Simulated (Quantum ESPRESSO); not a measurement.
Computed results, one entry a study.

```cif
data_hohg
_symmetry_space_group_name_H-M 'Pm-3m'
_symmetry_Int_Tables_number 221
_cell_length_a 3.6460
_cell_length_b 3.6460
_cell_length_c 3.6460
_cell_angle_alpha 90.000
_cell_angle_beta 90.000
_cell_angle_gamma 90.000
_cell_volume 48.47
loop_
_atom_site_label
_atom_site_type_symbol
_atom_site_symmetry_multiplicity
_atom_site_Wyckoff_symbol
_atom_site_fract_x
_atom_site_fract_y
_atom_site_fract_z
_atom_site_occupancy
Ho1 Ho 1 b 0.50000 0.50000 0.50000 1
Hg1 Hg 1 a 0.00000 0.00000 0.00000 1
_calc_subject 'E(M) of HoHg'
_calc_method 'PBE; plane waves with SSSP 1.3 efficiency PBE potentials, no spin-orbit coupling (and 1 further level or step)'
_calc_program 'Quantum ESPRESSO 7.5'
_calc_settings_of_one_run 'SSSP 1.3 efficiency PBE, cutoff 816.34 eV, 8×8×8 k-mesh, 30 bands, fermi-dirac occupations, smearing width 0.05 eV, collinear spin, SCF threshold 4.00e-9, starting moments 4 0 μB'
_calc_cost '8 runs, 14 min in all on 2 MPI ranks of Arm Neoverse V2, shared host (the runs of this entry)'
_calc_notes 'The run is spin-polarised, with a total moment of 3.54 μB a cell (absolute 3.55). Known weakness: open f shell state may not be lowest. The cell holds one seeded atom, so opposed orders, which may lie lower, cannot form in it. Open 4f shells have many stationary orbital fillings, so the state need not be the lowest, and spin-only moments miss the orbital part. Without a U the 4f states are treated as itinerant, which they seldom are.'
_calc_moment_of_the_free_run '3.54 μB a cell'
_calc_energy_at_zero_total_moment_compensated '1935 meV a cell over the lowest'
_calc_delta_e_delta_m2_from_the_lowest_point_to_3p98_and_to_3p19_mu_b '330 and 257 meV/μB²'
```

[Logs and program files are shortened in this print: banners, set-up blocks, solver, clock and traceback lines can be left out without a mark of their own.]

[Logs are printed without paths, hosts, clocks, repeated set-up lines and the standing remarks that a program may print on its own settings, such as how far it seeks lower states.]

[Hosts, paths, dates, database ids (printed as entryN), source tags and the programs' standing remarks are cut or masked in the printed files.]

[Where a cell is said to come from a database of computed structures, the database is the Materials Project.]
